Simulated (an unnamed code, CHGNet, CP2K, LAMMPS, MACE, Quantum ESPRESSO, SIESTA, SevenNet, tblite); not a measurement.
**Mg2+ TFSI- in gamma-butyrolactone at 370 K (110 atoms) in SIESTA**

Aim: run Mg2+ TFSI- in gamma-butyrolactone at 370 K (110 atoms) in SIESTA and see how near its forces come to a plane-wave reference.

Main program and level: SIESTA 5.4.2; the method is named at each step.

## (1) Set-up

The cell holds 110 atoms: 4 N, 8 S, 24 O, 24 C, 24 F, 24 H and 2 Mg. Its edges and angles: a = 11.534 Å, b = 11.534 Å, c = 11.534 Å, α = 90.0°, β = 90.0°, γ = 90.0°. 4 gamma-butyrolactone, 2 Mg2+, 4 TFSI- placed at random, at 1.64 g/cm³; overlaps pushed apart, then 10 ps at 550 K with divalent ions of Li, Roberts, Chakravorty and Merz (J. Chem. Theory Comput. 9, 2733 (2013)); MMFF94 bonds, angles, torsions, charges and radii (Halgren, J. Comput. Chem. 17, 490 (1996)) in harmonic and 12-6 forms; charges of ions scaled by 0.8. Snapshot after 30 ps at 370 K and fixed volume.

The yardstick, on the same geometry:

| Quantity | Value |
| --- | --- |
| method | Kohn-Sham DFT, PBE, PAW, plane waves (unnamed code); cutoff 420 eV, Γ point, fermi-dirac smearing of 0.05 eV; PAW set soft_2 |
| r.m.s. force component | 1.235 eV/Å |
| longest force | 6.308 eV/Å |
| pressure | 3.196 GPa |
| gap (highest filled to lowest empty level) | 3.652 eV |
| SCF cycles | 10 |
| time | 18 s on 4 threads of Arm Neoverse V2, shared host |
| CPU time | 69 s |

## (2) PBE, DZP, shift 0.01 Ry, mesh 500 Ry

Method: Kohn-Sham DFT, PBE, PseudoDojo 0.4.1 norm-conserving pseudopotentials (converted to PSML), numerical atomic orbitals (DZP), diagonalisation.

The .psml files are PseudoDojo norm-conserving potentials that we converted to this format, checked against plane waves on the same files for H, C, O, Si, Ge and Ca alone.

File input.fdf:

```
SystemLabel cell
NumberOfAtoms 110
NumberOfSpecies 7
%block ChemicalSpeciesLabel
  1 7 N
  2 16 S
  3 8 O
  4 6 C
  5 9 F
  6 1 H
  7 12 Mg
%endblock ChemicalSpeciesLabel
LatticeConstant 1.0 Ang
%block LatticeVectors
  11.53383 0.00000 0.00000
  0.00000 11.53383 0.00000
  0.00000 0.00000 11.53383
%endblock LatticeVectors
PAO.BasisSize DZP
PAO.EnergyShift 0.01 Ry
XC.Functional GGA
XC.Authors PBE
MeshCutoff 500 Ry
%block kgrid_Monkhorst_Pack
  1 0 0 0.0
  0 1 0 0.0
  0 0 1 0.0
%endblock kgrid_Monkhorst_Pack
SolutionMethod diagon
OccupationFunction FD
ElectronicTemperature 580 K
SCF.Mixer.Method Pulay
SCF.Mixer.Weight 0.15
SCF.Mixer.History 8
SCF.Mix Hamiltonian
MaxSCFIterations 300
SCF.DM.Tolerance 1e-04
SCF.H.Tolerance 1.0e-3 eV
WriteForces T
Write.HirshfeldPop T
Write.VoronoiPop T
Write.DM F
Write.H F
XML.Write F
AtomicCoordinatesFormat Fractional
%block AtomicCoordinatesAndAtomicSpecies
  0.32052 0.00396 0.69988 1
  0.19182 0.05137 0.69700 2
  0.11005 0.00051 0.61849 3
  0.14337 0.07327 0.81219 3
  0.22230 0.20135 0.64295 4
  0.31152 0.25087 0.70530 5
  0.25566 0.20625 0.52764 5
  0.13139 0.27676 0.65219 5
  0.38242 0.02243 0.57980 2
  0.31436 0.01647 0.47443 3
  0.47528 0.11265 0.57506 3
  0.45514 0.87457 0.58705 4
  0.55696 0.87823 0.64536 5
  0.37781 0.80316 0.64052 5
  0.47619 0.84275 0.47631 5
  0.05284 0.56982 0.45117 1
  0.94101 0.63084 0.40770 2
  0.93669 0.74887 0.43985 3
  0.91758 0.62202 0.28445 3
  0.83878 0.53887 0.47143 4
  0.73264 0.58853 0.48705 5
  0.82307 0.43851 0.41181 5
  0.87630 0.50182 0.57839 5
  0.14961 0.65514 0.46948 2
  0.21999 0.67721 0.36752 3
  0.12542 0.75816 0.54476 3
  0.23050 0.56676 0.55122 4
  0.19360 0.56960 0.66262 5
  0.24063 0.45324 0.51796 5
  0.34352 0.60408 0.54384 5
  0.68008 0.95544 0.41882 1
  0.78812 0.03944 0.41545 2
  0.88723 0.99531 0.47630 3
  0.81590 0.10065 0.31056 3
  0.74489 0.16501 0.50820 4
  0.71292 0.13564 0.61592 5
  0.83739 0.24126 0.51278 5
  0.65378 0.22298 0.45424 5
  0.67810 0.87847 0.30482 2
  0.79194 0.84942 0.25533 3
  0.59793 0.78172 0.30814 3
  0.61433 0.97794 0.20464 4
  0.58680 0.08156 0.26037 5
  0.68739 0.00105 0.11496 5
  0.51140 0.93879 0.15604 5
  0.73068 0.77779 0.77576 1
  0.85926 0.82750 0.77439 2
  0.93304 0.77554 0.85954 3
  0.92036 0.84353 0.66543 3
  0.84728 0.98069 0.82119 4
  0.90368 0.05236 0.74354 5
  0.73202 0.01801 0.83207 5
  0.89742 0.99380 0.92785 5
  0.67436 0.76120 0.89654 2
  0.75732 0.74491 0.99101 3
  0.57167 0.83148 0.91489 3
[... 50 atom lines left out ...]
  0.32912 0.86972 0.00207 6
  0.26444 0.81931 0.87110 6
  0.84325 0.70737 0.13112 7
  0.01203 0.89066 0.51212 7
%endblock AtomicCoordinatesAndAtomicSpecies
```

The run is started by

```sh
$ OMP_NUM_THREADS=1 mpirun -np 2 siesta < input.fdf > output.txt
```

Output:

```text
Version         : 5.4.2
reinit: System Name:
reinit: System Label: cell
initatom: Reading input for the pseudopotentials and atomic orbitals ----------
Species number:   1 Atomic number:    7 Label: N
Species number:   2 Atomic number:   16 Label: S
Species number:   3 Atomic number:    8 Label: O
Species number:   4 Atomic number:    6 Label: C
Species number:   5 Atomic number:    9 Label: F
Species number:   6 Atomic number:    1 Label: H
Species number:   7 Atomic number:   12 Label: Mg
Ground state valence configuration (from tables):   2s02  2p03  3d00  4f00
Ground state valence configuration (from tables):   3s02  3p04  3d00  4f00
Ground state valence configuration (from tables):   2s02  2p04  3d00  4f00
Ground state valence configuration (from tables):   2s02  2p02  3d00  4f00
Ground state valence configuration (from tables):   2s02  2p05  3d00  4f00
Ground state valence configuration (from tables):   1s01  2p00  3d00  4f00
Ground state valence configuration (from tables):   3s02  3p00  3d00  4f00
---- Processing specs for species: N
GGA--PBE XC_GGA_X_PBE--XC_GGA_C_PBE pb
---- Processing specs for species: S
GGA--PBE XC_GGA_X_PBE--XC_GGA_C_PBE pb
---- Processing specs for species: O
GGA--PBE XC_GGA_X_PBE--XC_GGA_C_PBE pb
---- Processing specs for species: C
GGA--PBE XC_GGA_X_PBE--XC_GGA_C_PBE pb
---- Processing specs for species: F
GGA--PBE XC_GGA_X_PBE--XC_GGA_C_PBE pb
---- Processing specs for species: H
GGA--PBE XC_GGA_X_PBE--XC_GGA_C_PBE pb
---- Processing specs for species: Mg
GGA--PBE XC_GGA_X_PBE--XC_GGA_C_PBE pb
Semicore shell(s) with  8 electrons included in the valence for Mg
Semicore shell(s): 2s 2p
Fallback to non-perturbative polarization scheme for Mg
Please see the manual if this is not desired in principle
N pseudopotential only contains V_ls up to l=1 -- lmxkb reset.
S pseudopotential only contains V_ls up to l=2 -- lmxkb reset.
O pseudopotential only contains V_ls up to l=2 -- lmxkb reset.
[... lines left out ...]
Total number of electrons:   520.000000
[... lines left out ...]
Initializing Density Matrix...
Attempting to read DM from file... Failed...
DM filled with atomic data:
InitMesh: MESH = 160 x 160 x 160 = 4096000
InitMesh: Mesh cutoff (required, used) =   500.000   531.857 Ry
stepf: Fermi-Dirac step function
        iscf     Eharris(eV)        E_KS(eV)     FreeEng(eV)     dDmax    Ef(eV) dHmax(eV)
   scf:    1   -37611.993657   -37852.039475   -37852.039475  1.918080 -4.353770  9.020324
   scf:    2   -37927.044518   -37893.350273   -37893.350273  0.059346 -4.692428  5.437294
   scf:    3   -37917.821262   -37913.624604   -37913.624604  0.080909 -4.002971  3.941721
[...]
scf:   13   -37914.748725   -37914.748725   -37914.748725  0.000026 -4.053836  0.001218
   scf:   14   -37914.748725   -37914.748725   -37914.748725  0.000022 -4.053482  0.000337
SCF Convergence by DM+H criterion
max |DM_out - DM_in|         :     0.0000223902
max |H_out - H_in|      (eV) :     0.0003371175
SCF cycle converged after 14 iterations
Using DM_out to compute the final energy and forces
siesta: E_KS(eV) =           -37914.7487
siesta: E_KS - E_eggbox =    -37914.7487
siesta: Atomic forces (eV/Ang):
     1   -1.664405    0.417256    1.633625
     2    0.540595    2.464195    2.590006
     3   -1.508875   -1.283049   -2.218973
[...]
109   -0.108322    0.981206    1.393770
   110    0.730896   -0.141974    1.071897
----------------------------------------
   Tot    0.020589   -0.023592   -0.005094
----------------------------------------
   Max    5.046878
   Res    1.274898    sqrt( Sum f_i^2 / 3N )
----------------------------------------
   Max    5.046878    constrained
Stress tensor Voigt[x,y,z,yz,xz,xy] (kbar):      -42.63      -28.46      -40.13        4.58       -7.00        1.64
(Free)E + p*V (eV/cell)   -37879.2432
Target enthalpy (eV/cell)   -37914.7487
siesta: Program's energy decomposition (eV):
siesta: Ebs     =     -8498.038212
siesta: Eions   =     59594.921722
siesta: Ena     =     10948.017384
siesta: Ekin    =     24488.570424
siesta: Enl     =     -4352.539456
siesta: DEna    =        24.649129
siesta: DUscf   =        36.800083
siesta: Ex      =     -8834.486233
siesta: Ec      =      -630.838332
siesta: Exc     =     -9465.324566
siesta: Eharris =    -37914.748725
siesta: Etot    =    -37914.748725
siesta: FreeEng =    -37914.748725
siesta: Final energy (eV):
siesta:  Band Struct. =   -8498.038212
siesta:       Kinetic =   24488.570424
siesta:       Hartree =   26874.384666
siesta:         Exch. =   -8834.486233
siesta:         Corr. =    -630.838332
siesta:   Exch.-corr. =   -9465.324566
siesta:  Ion-electron =  -76167.704805
siesta:       Ion-ion =   -3644.674444
siesta:         Total =  -37914.748725
siesta:         Fermi =      -4.053482
siesta: Stress tensor (static) (eV/Ang**3):
siesta:    -0.026609    0.001024   -0.004371
siesta:     0.001024   -0.017765    0.002856
siesta:    -0.004371    0.002856   -0.025048
siesta: Cell volume =       1534.336575 Ang**3
siesta: Pressure (static):
siesta:                Solid            Molecule  Units
siesta:           0.00025203          0.00028977  Ry/Bohr**3
siesta:           0.02314067          0.02660570  eV/Ang**3
siesta:          37.07543305         42.62703874  kBar
    Orbital volume contribution        =          28.539792 eV
    (Free)E + p_basis*V_orbitals       =      -37886.208932 eV
    (Free)Eharris+ p_basis*V_orbitals  =      -37886.208932 eV
Hirshfeld Atomic Populations:
Atom #   charge [q] valence [e]  Species
     1    -0.230607    5.230607  N
     2     0.380673    5.619327  S
     3    -0.193116    6.193116  O
     4    -0.266665    6.266665  O
     5     0.174823    3.825177  C
     6    -0.077651    7.077651  F
     7    -0.063371    7.063371  F
     8    -0.072501    7.072501  F
     9     0.331845    5.668155  S
    10    -0.275575    6.275575  O
[...]
12     0.175502    3.824498  C
[...]
16    -0.219601    5.219601  N
    17     0.419906    5.580094  S
[...]
20     0.201165    3.798835  C
[...]
31    -0.218159    5.218159  N
[...]
67     0.035375    0.964625  H
    68     0.041580    0.958420  H
    69     0.024762    0.975238  H
[...]
109     0.406057    9.593943  Mg
   110     0.383245    9.616755  Mg
--------------------
 Total     0.000016
Voronoi Atomic Populations:
Atom #   charge [q] valence [e]  Species
[...]
31    -0.277180    5.277180  N
[...]
46    -0.289682    5.289682  N
    47     0.517374    5.482626  S
[...]
54     0.508384    5.491616  S
[...]
59    -0.037997    7.037997  F
    60    -0.088471    7.088471  F
[...]
97    -0.189676    6.189676  O
[...]
100    -0.008255    4.008255  C
   101     0.066187    3.933813  C
   102    -0.035975    6.035975  O
[...]
107     0.024610    0.975390  H
   108     0.018944    0.981056  H
   109     0.466700    9.533300  Mg
   110     0.445705    9.554295  Mg
--------------------
 Total     0.000016
```

Banners, paths, timers and routine set-up lines are dropped from the logs unmarked, and long logs keep their key lines alone; longer cuts are marked.

Against the reference:

```
r.m.s. force component                           : 1.275 eV/Å
r.m.s. difference of force components            : 381.1 meV/Å
longest difference of force vectors              : 1207 meV/Å
force difference over r.m.s. force               : 30.87 %
slope of forces against the reference's          : 0.9855
correlation of force components                  : 0.9544
gap (highest filled to lowest empty level) : 3.082 eV
gap difference                                   : -0.5706 eV
pressure                                         : 3.708 GPa
pressure difference                              : 0.5116 GPa
```

This run lies far from the reference in forces at the same functional.

Length of the force difference by element (eV/Å):

| element | atoms | mean | most |
| --- | --- | --- | --- |
| C | 24 | 0.39 | 0.70 |
| F | 24 | 0.51 | 0.66 |
| H | 24 | 0.73 | 1.0 |
| Mg | 2 | 0.34 | 0.42 |
| N | 4 | 0.67 | 0.75 |
| O | 24 | 0.85 | 1.2 |
| S | 8 | 0.62 | 0.85 |

Levels nearest the highest filled one (eV from it): -1.61, -1.60, -1.51, -1.42, -1.28, -1.25, -1.12, -1.07, -1.03, -0.87, -0.49, 0.00, 3.08, 3.44, 3.54, 3.64, 4.14, 4.54, 4.71, 4.94, 5.06, 5.22, 5.24, 5.31.

The surroundings of C27, which bears the longest force, nearest first, numbered as they follow in the input and with coordinates relative to it.

| atom | x | y | z | distance (Å) | bonds | Hirshfeld charge (e) | Fx | Fy | Fz (eV/Å) |
| --- | --- | --- | --- | --- | --- | --- | --- | --- | --- |
| C27 | 0.00 | 0.00 | 0.00 | 0.00 | 4 | 0.19 | 4.40 | -3.13 | 3.02 |
| F28 | -0.43 | 0.03 | 1.28 | 1.35 | 1 | -0.05 | 0.08 | -0.14 | 0.33 |
| F29 | 0.12 | -1.31 | -0.38 | 1.37 | 1 | -0.06 | -1.00 | 0.26 | -0.23 |
| F30 | 1.30 | 0.43 | -0.09 | 1.38 | 1 | -0.06 | -0.19 | 0.46 | 0.50 |
| S24 | -0.93 | 1.02 | -0.94 | 1.67 | 4 | 0.38 | 2.59 | 5.05 | -1.81 |
| N16 | -2.05 | 0.04 | -1.15 | 2.35 | 2 | -0.22 | -3.14 | -2.58 | -0.50 |
| O25 | -0.12 | 1.27 | -2.12 | 2.48 | 1 | -0.26 | 0.04 | 0.27 | -0.62 |
| O26 | -1.21 | 2.21 | -0.07 | 2.52 | 2 | -0.21 | 0.53 | -0.74 | -0.01 |
| F14 | 1.70 | 2.73 | 1.03 | 3.37 | 1 | -0.07 | 0.57 | -0.56 | -0.32 |
| H69 | 2.66 | -0.06 | -2.22 | 3.46 | 1 | 0.02 | -0.75 | 0.52 | 1.06 |

Forces lie 31 % from the reference's.

## (3) PBE, SZP, shift 0.01 Ry, mesh 500 Ry

Method: Kohn-Sham DFT, PBE, PseudoDojo 0.4.1 norm-conserving pseudopotentials (converted to PSML), numerical atomic orbitals (SZP), diagonalisation.

input.fdf, as its differences from that of step 2:

```diff
@@ -18,3 +18,3 @@
 %endblock LatticeVectors
-PAO.BasisSize DZP
+PAO.BasisSize SZP
 PAO.EnergyShift 0.01 Ry
```

Output:

```text
Version         : 5.4.2
reinit: System Name:
reinit: System Label: cell
initatom: Reading input for the pseudopotentials and atomic orbitals ----------
Species number:   1 Atomic number:    7 Label: N
Species number:   2 Atomic number:   16 Label: S
Species number:   3 Atomic number:    8 Label: O
Species number:   4 Atomic number:    6 Label: C
Species number:   5 Atomic number:    9 Label: F
Species number:   6 Atomic number:    1 Label: H
Species number:   7 Atomic number:   12 Label: Mg
Ground state valence configuration (from tables):   2s02  2p03  3d00  4f00
Ground state valence configuration (from tables):   3s02  3p04  3d00  4f00
Ground state valence configuration (from tables):   2s02  2p04  3d00  4f00
[... lines left out ...]
        iscf     Eharris(eV)        E_KS(eV)     FreeEng(eV)     dDmax    Ef(eV) dHmax(eV)
[... lines left out ...]
SCF Convergence by DM+H criterion
[... lines left out ...]
SCF cycle converged after 13 iterations
[... lines left out ...]
   Max    7.171504
[... lines left out ...]
   Max    7.171504    constrained
Stress tensor Voigt[x,y,z,yz,xz,xy] (kbar):     -126.25      -97.76     -126.96        5.53       -6.41       -2.73
[... lines left out ...]
siesta: FreeEng =    -37834.164550
[... lines left out ...]
siesta:         Fermi =      -4.252960
[... lines left out ...]
siesta:           0.07302029          0.07895648  eV/Ang**3
siesta:         116.99139837        126.50222859  kBar
    Orbital volume contribution        =          24.272747 eV
    (Free)E + p_basis*V_orbitals       =      -37809.891803 eV
    (Free)Eharris+ p_basis*V_orbitals  =      -37809.891803 eV
Hirshfeld Atomic Populations:
Atom #   charge [q] valence [e]  Species
     1    -0.245617    5.245617  N
     2     0.362726    5.637274  S
     3    -0.201801    6.201801  O
     4    -0.250766    6.250766  O
     5     0.196010    3.803990  C
     6    -0.086046    7.086046  F
     7    -0.081923    7.081923  F
     8    -0.085013    7.085013  F
     9     0.313279    5.686721  S
    10    -0.268592    6.268592  O
[...]
12     0.197370    3.802630  C
[...]
16    -0.233574    5.233574  N
    17     0.407561    5.592439  S
[...]
20     0.230384    3.769616  C
[...]
31    -0.224007    5.224007  N
[...]
67     0.049183    0.950817  H
    68     0.054330    0.945670  H
    69     0.038806    0.961194  H
[...]
109     0.429541    9.570459  Mg
   110     0.405950    9.594050  Mg
--------------------
 Total     0.000022
Voronoi Atomic Populations:
Atom #   charge [q] valence [e]  Species
[...]
31    -0.328988    5.328988  N
[...]
46    -0.351161    5.351161  N
    47     0.622065    5.377935  S
[...]
54     0.612007    5.387993  S
[...]
59    -0.079921    7.079921  F
    60    -0.111058    7.111058  F
[...]
97    -0.200338    6.200338  O
[...]
100     0.024832    3.975168  C
   101     0.106048    3.893952  C
   102    -0.067115    6.067115  O
[...]
107     0.014094    0.985906  H
   108     0.009584    0.990416  H
   109     0.484237    9.515763  Mg
   110     0.462705    9.537295  Mg
--------------------
 Total     0.000023
```

Against the reference:

| Quantity | Value |
| --- | --- |
| r.m.s. force component | 1.693 eV/Å |
| r.m.s. difference of force components | 1346 meV/Å |
| longest difference of force vectors | 3783 meV/Å |
| force difference over r.m.s. force | 109 % |
| slope of forces against the reference's | 0.8459 |
| correlation of force components | 0.6169 |
| gap (highest filled to lowest empty level) | 2.034 eV |
| gap difference | -1.619 eV |
| pressure | 11.7 GPa |
| pressure difference | 8.503 GPa |

This is a coarse setting, run to see what it loses.

Against the first run (31 %), the force difference from the reference is 109 %, with 868 basis functions against 1230: the smaller basis costs accuracy.

[end of part 1 of 2]

[Also dropped from logs without a mark: logging warnings of Python, and SIESTA's first energy breakdown and zero terms.]

[Logs are printed without paths, hosts, clocks, repeated set-up lines and the standing remarks that a program may print on its own settings, such as how far it seeks lower states.]

[Hosts, paths, dates, database ids (printed as entryN), source tags and the programs' standing remarks are cut or masked in the printed files.]

[The MMFF94 radii named for the starting cell were scaled by 0.96; in molecules described by MMFF94, hydrogen bound to N, O or S took a small fixed 12-6 site in their place.]

[This study's Quantum ESPRESSO runs used version 7.5.]
